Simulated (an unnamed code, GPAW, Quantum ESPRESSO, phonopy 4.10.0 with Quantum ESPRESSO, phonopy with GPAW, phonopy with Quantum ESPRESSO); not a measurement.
# Li2O (Fm-3m): phonons from several programs

How far do programs and bases agree on the phonons of Li2O (Fm-3m)?

Method: DFT PBE, plane waves, GBRV ultrasoft pseudopotentials (first level), in Quantum ESPRESSO 7.5.

### 1. Set-up

It takes space group Fm-3m (No. 225, cubic). The conventional cell has a = 4.610 Å, b = 4.610 Å, c = 4.610 Å, α = 90.00°, β = 90.00°, γ = 90.00°. Nearest to Li lie 4 O at 2.00 Å. O has 8 Li at 2.00 Å nearest. Farther neighbours and most contacts between anions are not listed.

### 2. A probe with smearing

A cheap run with smearing and empty bands tells whether the crystal has a gap, which sets the smearing width and the k meshes later on.

This step: DFT PBE, scalar-relativistic, plane waves, PAW; PAW set soft_1 (unnamed code).

File input.yaml:

```yaml
crystal:
  lattice:
    - [-2.305, 0.0, 2.305]
    - [0.0, 2.305, 2.305]
    - [-2.305, 2.305, 0.0]
  atoms:
    - { symbol: Li, position: [0.75, 0.75, 0.75] }
    - { symbol: Li, position: [0.25, 0.25, 0.25] }
    - { symbol: O, position: [0.0, 0.0, 0.0] }
kpoints:
  mp_grid: { grid: [6, 6, 6] }
hamiltonian:
  xc: pbe
  pseudopotentials: { kind: paw, paw: { folder: soft_1 } }
scf:
  occupations: { method: gaussian, width: 0.1 }
output:
  forces: true
  stress: true
  eigenvalues: true
```

Started as:

```bash
> dft run input.yaml --threads 4 --pin off --max-ram 9216MiB --backend cpu --events-out ev --progress --plain --runs-dir out
```

Numbers of over 12 decimals in the logs are rounded to 6 here.

The log of the run:

```text
Engine: dft, aarch64-unknown-linux-gnu
Pseudopotentials: kind: paw
Pseudopotential: Li, paw, valence charge 3, recommended cutoff 420 eV (normal), soft_1/Li.paw
Pseudopotential: O, paw, valence charge 6, recommended cutoff 420 eV (normal), soft_1/O.paw
Functional definition: PBE
  parameter kappa = 0.804
  parameter beta = 0.066725
  exchange = pbe_x(kappa = kappa, mu = beta*pi^2/3)
  correlation = pbe_c(beta = beta)
Crystal: 3 atoms, lattice volume = 24.493 Å³
Basis set: ecut = 420 eV, 531 PW (Γ), exchange–correlation on 48×48×48 points (8 copies of the dense FFT grid, shifted against one another)
Bands: 10, of which v1, the nominal top of the filled ones, is band 6 counted from 1 (5 counted from 0)
Symmetry: 48 space group operations
Space group: Fm-3m (ITA 225), of the structure as read, at distance tolerance 2.9e-5 Å
k-points: 16 of 216
Non-local potential: Li, projectors of the file, l = 0: 3, l = 1: 2, l = 2: 1
[...]
Σ components = -979.867682   (vs F -979.867682, Δ=0.00e0)
--- Forces (eV/Å), atoms counted from 1 ---
  atom   1  Li     0.00000000    -0.00000000     0.00000000
  atom   2  Li    -0.00000000     0.00000000     0.00000000
  atom   3  O      0.00000000     0.00000000     0.00000000
  max |Σ_I F_I| component: 4.63e-17 eV/Å
--- Stress (GPa, compression-positive) ---
        0.791052       0.000000       0.000000
        0.000000       0.791052       0.000000
        0.000000      -0.000000       0.791052
  P = ⅓ Tr σ = 0.7911 GPa (7.911 kbar)
--- Band table (eV; the first three rows and the last of 16) ---
  k-point 0: bands = ["-40.0226", "-39.6863", "-12.5261", "2.9250", "2.9250", "2.9250", "8.2374", "14.9064", "14.9064", "14.9064"]
  k-point 1: bands = ["-39.9966", "-39.7057", "-12.4743", "2.0838", "2.8032", "2.8032", "8.9407", "14.9041", "15.2427", "15.2427"]
  k-point 2: bands = ["-39.9284", "-39.7607", "-12.3624", "0.7278", "2.5794", "2.5794", "10.5067", "14.2232", "15.2922", "15.2922"]
  k-point 15: bands = ["-39.8636", "-39.8087", "-12.2465", "1.1937", "1.3759", "1.4827", "9.3918", "14.3162", "16.8090", "17.4088"]
[key lines of the parts left out:]
SCF converged after 6 iterations
Free energy (F): -979.867682 eV
Fermi energy:    5.427528 eV
```

It took 1.5 s on 4 threads of Arm Neoverse V1, shared host; peak memory 0.3 GiB.

Numbers from this step:

| Item | Value |
| --- | --- |
| pressure | 0.7911 GPa |
| gap on the k-mesh | 5.005 eV |
| volume per atom | 8.164 Å³ |

A gap of 5.0 eV opens on this mesh, so the crystal is taken as an insulator; the start stands at 0.79 GPa.

### 3. Relaxing the cell, Quantum ESPRESSO PBE

A level has its own equilibrium cell, which is sought here; levels that aren't relaxed below take the first one's cell. Plane waves with GBRV ultrasoft potentials: the basis doesn't move with the atoms and converges with the cutoff.

This step: DFT PBE, plane waves, GBRV ultrasoft pseudopotentials (Quantum ESPRESSO 7.5).

File relax.py:

```python
import os
import numpy as np
from ase.io import read, write
from ase.calculators.espresso import Espresso, EspressoProfile
from ase.constraints import FixSymmetry
from ase.optimize import BFGS
from ase.filters import FrechetCellFilter

def calculator(label):
    return Espresso(profile=EspressoProfile(command='mpirun -n 4 pw.x -nk 4', pseudo_dir=os.path.abspath('pseudo')), directory=label,
                    pseudopotentials={'Li': 'Li.upf', 'O': 'O.upf'}, kpts=(8, 8, 8),
                    input_data=dict(ecutwfc=61.0, ecutrho=366.0, occupations='smearing', smearing='gaussian', degauss=0.002, conv_thr=1e-10,
                                    mixing_beta=0.7, electron_maxstep=200, tprnfor=True, tstress=True))

atoms = read('POSCAR')
atoms.set_constraint(FixSymmetry(atoms, symprec=1e-3))
atoms.calc = calculator('relax')
opt = BFGS(FrechetCellFilter(atoms), trajectory='relax.traj')
if not opt.run(fmax=0.002, steps=80):
    raise RuntimeError('relaxation not converged')
print('cell', atoms.cell.cellpar().round(4), 'volume per atom', round(atoms.get_volume() / len(atoms), 4))
```

File POSCAR:

```
Li O 
 1.0000000000000000
    -2.3050000000000002    0.0000000000000000    2.3050000000000002
     0.0000000000000000    2.3050000000000002    2.3050000000000002
    -2.3050000000000002    2.3050000000000002    0.0000000000000000
 Li  O  
   2   1
Direct
  0.7500000000000000  0.7500000000000000  0.7500000000000000
  0.2500000000000000  0.2500000000000000  0.2500000000000000
 -0.0000000000000000  0.0000000000000000 -0.0000000000000000
```

Started as:

```bash
> python relax.py
```

The log of the run:

```text
[clock times left out]
Step          Energy          fmax
BFGS:    0     -836.832982        0.041986
BFGS:    1     -836.833057        0.039476
BFGS:    2     -836.833675        0.000492
cell [ 3.2707  3.2707  3.2707 60.     60.     60.    ] volume per atom 8.2467
```

Hardware: 4 MPI ranks.

Relaxation path:

```
step  energy less that of the first step (eV)  volume (Å³)
   1                                   0.0000        24.49
   2                                  -0.0001        24.51
   3                                  -0.0007        24.74
```

```
conventional cell, symmetrised  before  after  change
                         a (Å)   4.610  4.625  +0.3 %
                         b (Å)   4.610  4.625  +0.3 %
                         c (Å)   4.610  4.625  +0.3 %
              volume (Å³/atom)    8.16   8.25  +1.0 %
```

Final coordinates:

```
CELL_PARAMETERS angstrom
-2.31272 0.00000 2.31272
0.00000 2.31272 2.31272
-2.31272 2.31272 0.00000
ATOMIC_POSITIONS crystal
Li 0.75000 0.75000 0.75000
Li 0.25000 0.25000 0.25000
O 0.00000 0.00000 0.00000
```

Numbers from this step:

| Quantity | Value |
| --- | --- |
| volume per atom | 8.247 Å³ |

The cutoff is raised for this step, since the stress converges more slowly than the forces and a low one would shrink the cell.

### 4. Forces on displaced supercells, Quantum ESPRESSO PBE (own cell)

Moving one atom of a 2×2×2 supercell by 0.01 Å and reading all forces gives a row of force constants; symmetry keeps the number of cells small.

File forces.py:

```python
import os
import numpy as np
from ase.io import read, write
from ase.calculators.espresso import Espresso, EspressoProfile
from glob import glob

def calculator(label):
    return Espresso(profile=EspressoProfile(command='mpirun -n 4 pw.x -nk 4', pseudo_dir=os.path.abspath('pseudo')), directory=label,
                    pseudopotentials={'Li': 'Li.upf', 'O': 'O.upf'}, kpts=(4, 4, 4),
                    input_data=dict(ecutwfc=45.0, ecutrho=270.0, occupations='smearing', smearing='gaussian', degauss=0.002, conv_thr=1e-10,
                                    mixing_beta=0.7, electron_maxstep=200, tprnfor=True, tstress=False))

forces = []
for name in sorted(glob('POSCAR-*')):
    atoms = read(name, format='vasp')
    atoms.calc = calculator(name.replace('POSCAR', 'disp'))
    forces.append(atoms.get_forces())
    print(name, 'energy', round(atoms.get_potential_energy(), 6), 'eV  largest force', round(float(abs(forces[-1]).max()), 5), 'eV/A', flush=True)
np.save('forces.npy', np.array(forces))
```

File POSCAR:

```
Li O 
 1.0000000000000000
    -2.3127215999999993    0.0000000000000000    2.3127215999999993
     0.0000000000000000    2.3127215999999993    2.3127215999999997
    -2.3127215999999993    2.3127215999999988    0.0000000000000000
 Li  O  
   2   1
Direct
  0.7500000000000000  0.7500000000000000  0.7500000000000000
  0.2500000000000001  0.2500000000000000  0.2499999999999999
 -0.0000000000000000  0.0000000000000000  0.0000000000000000
```

File displace.py:

```python
import phonopy
from phonopy.interface.calculator import read_crystal_structure, write_supercells_with_displacements

cell, info = read_crystal_structure('POSCAR', interface_mode='vasp')
ph = phonopy.Phonopy(cell, supercell_matrix=[2, 2, 2], primitive_matrix='P')
ph.generate_displacements(distance=0.01)
write_supercells_with_displacements('vasp', ph.supercell, ph.supercells_with_displacements)
ph.save('phonopy_disp.yaml')
print(len(ph.supercells_with_displacements), 'displaced supercells of', len(ph.supercell), 'atoms')
```

Started as:

```bash
> python displace.py
> python forces.py
```

The log of the run:

```text
POSCAR-001 energy -6694.602264 eV  largest force 0.0392 eV/A
POSCAR-002 energy -6694.602132 eV  largest force 0.05779 eV/A
```

The largest force components lie between 0.039 and 0.058 eV/Å. The forces are taken at 45 Ry, well under the cutoff of the relaxation, so they carry a larger basis error.

### 5. From forces to phonons, Quantum ESPRESSO PBE (own cell)

Forces over shifts give the constants, symmetry fills in the rest, and the drift of the forces is removed so that the acoustic modes vanish at Γ. Only wavevectors that fit the supercell are exact.

File phonons.py:

```python
import numpy as np
import phonopy

ph = phonopy.load('phonopy_disp.yaml', produce_fc=False, is_nac=False)
f = np.load('forces.npy')
ph.forces = f - f.mean(axis=1, keepdims=True)
ph.produce_force_constants()
ph.symmetrize_force_constants()
ph.run_mesh([2, 2, 2], is_gamma_center=True)
for q, w, x in zip(ph.mesh.qpoints, ph.mesh.weights, ph.mesh.frequencies):
    print('q', np.round(q, 4), 'weight', w, 'THz', np.round(x, 3))
ph.run_mesh([15, 15, 15], is_gamma_center=True)
ph.run_thermal_properties(temperatures=[100, 300], cutoff_frequency=0.05)
for t, F, S, C in zip(*ph.thermal_properties.thermal_properties):
    print(f'T {t:.0f} K  F {F:.3f} kJ/mol  S {S:.3f} J/K/mol  Cv {C:.3f} J/K/mol')
```

Started as:

```bash
> python phonons.py
```

The log of the run:

```text
q [0. 0. 0.] weight 1 THz [-0.    -0.     0.    12.735 12.735 12.735 15.607 15.607 15.607]
q [-0.5  0.   0. ] weight 4 THz [ 8.259  8.259 11.865 13.231 13.231 13.637 13.637 16.653 16.742]
q [-0.5 -0.5  0. ] weight 3 THz [ 6.511  7.861  7.861 10.72  10.72  13.826 17.227 17.227 21.448]
T 100 K  F 22.335 kJ/mol  S 4.097 J/K/mol  Cv 11.614 J/K/mol
T 300 K  F 18.136 kJ/mol  S 39.475 J/K/mol  Cv 53.706 J/K/mol
```

Worked out from the results:

| Item | Value |
| --- | --- |
| share of modes beyond 3i cm⁻¹ on the dense interpolated mesh | 0 |
| mean frequency | 416.8 cm⁻¹ |
| Debye temperature (second moment) | 812 K |
| logarithmic mean frequency | 392.5 cm⁻¹ |
| lowest frequency on the path | 0 cm⁻¹ |
| highest optical zone-centre mode (no LO-TO term) | 520.6 cm⁻¹ |
| lowest optical zone-centre mode | 424.8 cm⁻¹ |
| lowest mode on the q mesh (acoustic ones at the zone centre apart) | 217.2 cm⁻¹ |
| zero-point energy per atom | 77.51 meV |
| heat capacity at 300 K | 17.91 J/(mol atoms K) |
| vibrational entropy at 300 K | 13.17 J/(mol atoms K) |

No LO-TO term; unit eigenvectors of the mass-weighted matrix. The modes at Γ (shares of kinetic energy by element, %):

```
mode  frequency (cm⁻¹)  symmetry  Li %  O %
   1               0.0       T1u    46   54
   2               0.0       T1u    46   54
   3               0.0       T1u    46   54
   4             424.8       T1u    54   46
   5             424.8       T1u    54   46
   6             424.8       T1u    54   46
   7             520.6       T2g   100    0
   8             520.6       T2g   100    0
   9             520.6       T2g   100    0
```

Displacements in mode 4 (424.8 cm⁻¹), the largest set to 1:
```
Li1 -1.00 -0.01  0.04
Li2 -1.00 -0.01  0.04
O3   0.87  0.01 -0.03
```

Displacements in mode 9 (520.6 cm⁻¹), the largest set to 1:
```
Li1 -0.05  0.29  1.00
Li2  0.05 -0.29 -1.00
O3   0.00  0.00  0.00
```

Frequencies (cm⁻¹) at each irreducible wavevector; negative means imaginary. Frequencies by wavevector:

```
q (fractions)  star  mode 1  mode 2  mode 3  mode 4  mode 5  mode 6  mode 7  mode 8  mode 9
        0 0 0     1       0       0       0   424.8   424.8   424.8   520.6   520.6   520.6
     -0.5 0 0     4   275.5   275.5   395.8   441.4   441.4   454.9   454.9   555.5   558.5
  -0.5 -0.5 0     3   217.2   262.2   262.2   357.6   357.6   461.2   574.6   574.6   715.4
```

Phonopy, no LO-TO term. Phonon branches along the path, in cm⁻¹:

```
    point  branch 1  branch 2  branch 3  branch 4  branch 5  branch 6  branch 7  branch 8  branch 9
        Γ         0         0         0       425       425       425       521       521       521
  halfway       156       156       350       400       406       406       550       550       576
        X       217       262       262       358       358       461       575       575       715
  halfway       219       272       288       353       370       455       568       576       706
        U       225       300       340       346       396       438       550       576       681
jump to K       225       300       340       346       396       438       550       576       681
  halfway       163       237       336       412       441       461       494       525       568
        Γ         0         0         0       425       425       425       521       521       521
  halfway       185       185       279       432       432       494       494       497       538
        L       276       276       396       441       441       455       455       556       558
  halfway       272       299       326       382       425       467       482       598       615
        W       220       264       358       412       412       449       449       642       658
  halfway       218       263       328       358       375       448       541       597       697
        X       217       262       262       358       358       461       575       575       715
```

The phonon branches as a text plot (rows in cm⁻¹):

```
    700 |          *******                                   ****
    671 |         *       **                              ***
    641 |        *          *                          *****
    611 |       *            **                      ***    **
    581 |      *  ***********  **                  ***        ***
    551 |     ****      **** *** **         *********         **
    522 |*****              **  * ********** **              *
    492 |  ***                ******       ****     ***     *
    462 |   **     ******     **** *     **    *************  ***
    432 |******   *      *****  * ***********************  ***
    402 |     ****       *********               ** *  ******
    373 |       * *** *** ** * *               **  ****   *******
    343 |      *     ********   *             *      * ***   * **
    313 |     *  *      * ****               *       **       *
    283 |         *   ****    *  *          *    *********     *
    253 |    *     ****        *  *        *   **      *  *******
    224 |         * **********  *            **         *********
    194 |   *   **            ** * *      * *
    164 |      *                * *      * *
    134 |  *  *                  * **     *
    104 |    *                    * *   **
     75 | * *                      * ** *
     45 |  *                        ***
     15 |**                          ***
         Γ           X  U|K            Γ         L        W     X
```

The phonon density of states has structure finer than the step of the table below, so its rows give means over 20 cm⁻¹, whole bins alone (the curve runs from -10 to 746 cm⁻¹). Peaks (cm⁻¹: height): Li 227.6: 0.0167, 265.6: 0.0131, 417.6: 0.0190, 569.7: 0.0233; O 279.8: 0.00899, 389.1: 0.0211, 441.4: 0.0170.

Phonopy on the run's constants, 21x21x21 mesh, Gaussian sigma 5.4 cm-1. Table of phonon density of states by wavenumber; means over each step; values in 1/cm⁻¹/cell:

```
wavenumber (cm⁻¹)       Li        O
                0   7.1e-6   7.1e-6
               20   1.8e-5   2.2e-5
               40   9.0e-5   1.0e-4
               60   2.4e-4   2.7e-4
               80   3.6e-4   4.0e-4
              100   6.2e-4   6.8e-4
              120   9.7e-4  0.00101
              140  0.00137  0.00135
              160  0.00193  0.00187
              180  0.00260  0.00228
              200  0.00413  0.00318
              220   0.0119  0.00405
              240   0.0125  0.00492
              260   0.0111  0.00610
              280   0.0113  0.00826
              300  0.00847  0.00706
              320  0.00600  0.00561
              340  0.00694  0.00863
              360  0.00727   0.0105
              380  0.00981   0.0161
              400   0.0136   0.0190
              420   0.0169   0.0172
              440   0.0124   0.0153
              460   0.0142  0.00730
              480   0.0138  0.00216
              500   0.0144  0.00122
              520   0.0154   9.2e-4
              540   0.0166  0.00123
              560   0.0215  0.00175
              580   0.0202   8.5e-4
              600   0.0131   3.8e-4
              620  0.00962   2.1e-4
              640  0.00728   1.2e-4
              660  0.00607   6.3e-5
              680  0.00429   2.9e-5
              700  0.00249   8.3e-6
              720   4.0e-4        0
```

Harmonic thermodynamic functions per atom, summed by phonopy over a mesh off the zone centre; melting is ignored. Thermodynamic functions:

```
T (K)  F_vib (meV/atom)  S (J/mol-atom/K)  C_V (J/mol-atom/K)
    0             77.51                 0                   0
   50             77.49              0.15               0.511
  100             77.16             1.371               3.874
  200             73.08             6.908               12.73
  300             62.64             13.17               17.91
  400             46.04             18.72               20.54
  500             24.11             23.47               21.97
  600             -2.38             27.56               22.82
  700            -32.83             31.12               23.35
  800            -66.74             34.26               23.71
  900            -103.7             37.07               23.96
 1000            -143.5              39.6               24.14
```

The lowest mode on the 2×2×2 mesh, acoustic ones at Γ apart, lies at 217 cm⁻¹.

### 6. Displaced cells, GPAW PBE sz(dzp)

Atomic orbitals (sz(dzp)) on a grid make a smaller and less complete basis than plane waves.

This step: DFT PBE, scalar-relativistic, numerical atomic orbitals (sz(dzp)), GPAW PAW setups (GPAW 26.7.0).

File forces.py:

```python
import os
import numpy as np
from ase.io import read, write
from gpaw import GPAW, FermiDirac
from glob import glob
from ase.parallel import parprint, world

def calculator(label):
    return GPAW(mode='lcao', basis='sz(dzp)', h=0.14, xc='PBE', kpts={'size': (4, 4, 4), 'gamma': True},
                occupations=FermiDirac(0.01), convergence={'density': 1e-7}, maxiter=200, txt=label + '.txt')

forces = []
for name in sorted(glob('POSCAR-*')):
    atoms = read(name, format='vasp')
    atoms.calc = calculator(name.replace('POSCAR', 'disp'))
    forces.append(atoms.get_forces())
    parprint(name, 'energy', round(atoms.get_potential_energy(), 6), 'eV  largest force', round(float(abs(forces[-1]).max()), 5), 'eV/A', flush=True)
if world.rank == 0:
    np.save('forces.npy', np.array(forces))
```

POSCAR is that of step 4.

displace.py is that of step 4.

Started as:

```bash
> python displace.py
> mpirun -n 4 gpaw python forces.py
```

The log of the run:

```text
POSCAR-001 energy -78.449191 eV  largest force 0.05731 eV/A
POSCAR-002 energy -78.449637 eV  largest force 0.0512 eV/A
```

Worked out from the results:

| Item | Value |
| --- | --- |
| net force left over, by displaced cell | 1.30e-4, 0.01783 eV/Å |

The largest force components lie between 0.051 and 0.057 eV/Å. The forces don't sum to zero: up to 0.018 eV/Å is left over, a ripple of the grid that the frequencies inherit.

(Continued in part 2 of 2.)

[Host names and launcher messages were left out of these logs when they were recorded.]

[Logs are printed without paths, hosts, clocks, repeated set-up lines and the standing remarks that a program may print on its own settings, such as how far it seeks lower states.]

[Hosts, paths, dates, database ids (printed as entryN), source tags and the programs' standing remarks are cut or masked in the printed files.]
